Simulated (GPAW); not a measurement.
Entries from a set of simulations; values are calculated unless marked as measured.

Quasiparticle gap of RbBr (Pm-3m) in GPAW. It takes space group Pm-3m (No. 221, cubic). The conventional cell has a = 4.126 Å, b = 4.126 Å, c = 4.126 Å, α = 90.00°, β = 90.00°, γ = 90.00°. Nearest to Rb lie 8 Br at 3.57 Å. Nearest to Br lie 8 Rb at 3.57 Å. Farther neighbours and most contacts between anions are not listed. The calculation used DFT, LDA, plane waves, PAW (and 1 further level or step) in GPAW 26.7.0, with cutoff 450 eV, GPAW PAW setups 1.2.1 data release, 4×4×4 k-mesh, nbands 169 in one of its runs. The LDA gap is 3.68 eV, indirect. The G0W0 gap on the mesh is 6.14 eV, the GW settings are 4×4×4 mesh, 159 bands, screening to 100 eV, Godby-Needs plasmon pole and the known limits are not at the basis limit; no spin-orbit coupling; coarse k mesh. It took 3 runs, 62 s in all on 4 MPI ranks of Arm Neoverse V1, shared host (the runs of this entry). G0W0 moves the gap on the mesh from 3.68 eV to 6.14 eV (+2.46 eV), with Z of 0.81 and 0.86 at the edges. Only 2 of the mesh's irreducible points were corrected, so a valley elsewhere could overtake. The cell and positions are those that the Materials Project relaxed with its own functionals (PBE, PBE+U or r2SCAN), kept fixed. This is not the form that RbBr usually takes at ambient conditions. Limits: no spin-orbit coupling. Bands and cutoff are finite, so the gap is not at the basis limit. The miss can reach some tenths of an eV and take either sign; the mesh is an error of its own. The 4×4×4 mesh is coarse for this cell, which bears on the long-range parts of exchange and screening.

[Runs of the session that timed out or met a known fault of the program may be left out.]

[Hosts, paths, dates, database ids (printed as entryN), source tags and the programs' standing remarks are cut or masked in the printed files.]
